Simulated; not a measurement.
## GaN (F-43m): stress along the axis against strain, fitted and tested on a withheld row

System: GaN (F-43m), 1 N and 1 Ga in the cell. From the study “GaN (F-43m): modes against uniaxial strain along [001]”.

Method: DFT LDA, scalar-relativistic, plane waves, PAW; PAW set soft_1. Settings shared by all rows: cutoff 420 eV. The PAW files were made for PBE; the program adapts parts of them to the functional of the run, but their partial waves stay those of PBE, an approximation that was not tested in this session. Only the zone centre was solved, so an instability at another wavevector cannot show here.

Stress is positive in compression; energies are extrapolated to zero smearing, and E0 is that at rest; the edges not held and the atoms are relaxed in each cell.

Results; the value marked ? is withheld:

```tsv
strain (%)	stress along the axis (GPa)
-4	6.30
-3	4.87
-2	3.35
-1	1.72
0	0.00
1	-1.82
2	-3.73
3	-5.73
4	?
```

**Question.** Fit the rows given and predict the stress along the axis at strain = 4 %.

**Law.** Hooke's law makes the stress proportional to the strain at first, and higher-order elasticity bends the line, so a cubic is fitted; stress is positive in compression. In symbols, σ = c0 + c1 x + c2 x² + c3 x³, x in %, with stress along the axis in GPa.

**Fit.** Least squares on 8 rows gives c0 = -0.0014719, c1 = -1.7705, c2 = -0.047446 and c3 = 3.5354e-4.

```tsv
strain (%)	computed	fit	computed − fit
-4	6.30	6.299	0.001
-3	4.87	4.873	-0.003
-2	3.35	3.347	0.003
-1	1.72	1.721	-0.001
0	0.00	-0.001	0.001
1	-1.82	-1.819	-0.001
2	-3.73	-3.729	-0.001
3	-5.73	-5.730	0.000
```

The slope at zero strain gives a Young’s modulus of −100 c1 = 177 GPa along [001].

**Prediction.** At strain = 4 % the law predicts -7.820 GPa. The computed value is -7.82 GPa, within one unit of its last digit of the prediction. The row lies beyond the fitted rows, so this is an extrapolation. The miss is of the size of the rounding of the printed values.

Measured cost of this study's runs, whether or not they are used above (LDA, GaN, 2 atoms, cutoff 420 eV), all on 4 threads of Arm Neoverse V1, shared host:

| run | k-mesh | runs | wall time |
| --- | --- | --- | --- |
| cell relaxation | 10×10×10 | 1 | 4.2 s |
| cell relaxation | 12×12×12 | 9 | 1.7 to 8.7 s each |
| DFPT phonons | 12×12×12 | 9 | 22 to 76 s each |

[Logs are printed without paths, hosts, clocks, repeated set-up lines and the standing remarks that a program may print on its own settings, such as how far it seeks lower states.]

[Hosts, paths, dates, database ids (printed as entryN), source tags and the programs' standing remarks are cut or masked in the printed files.]
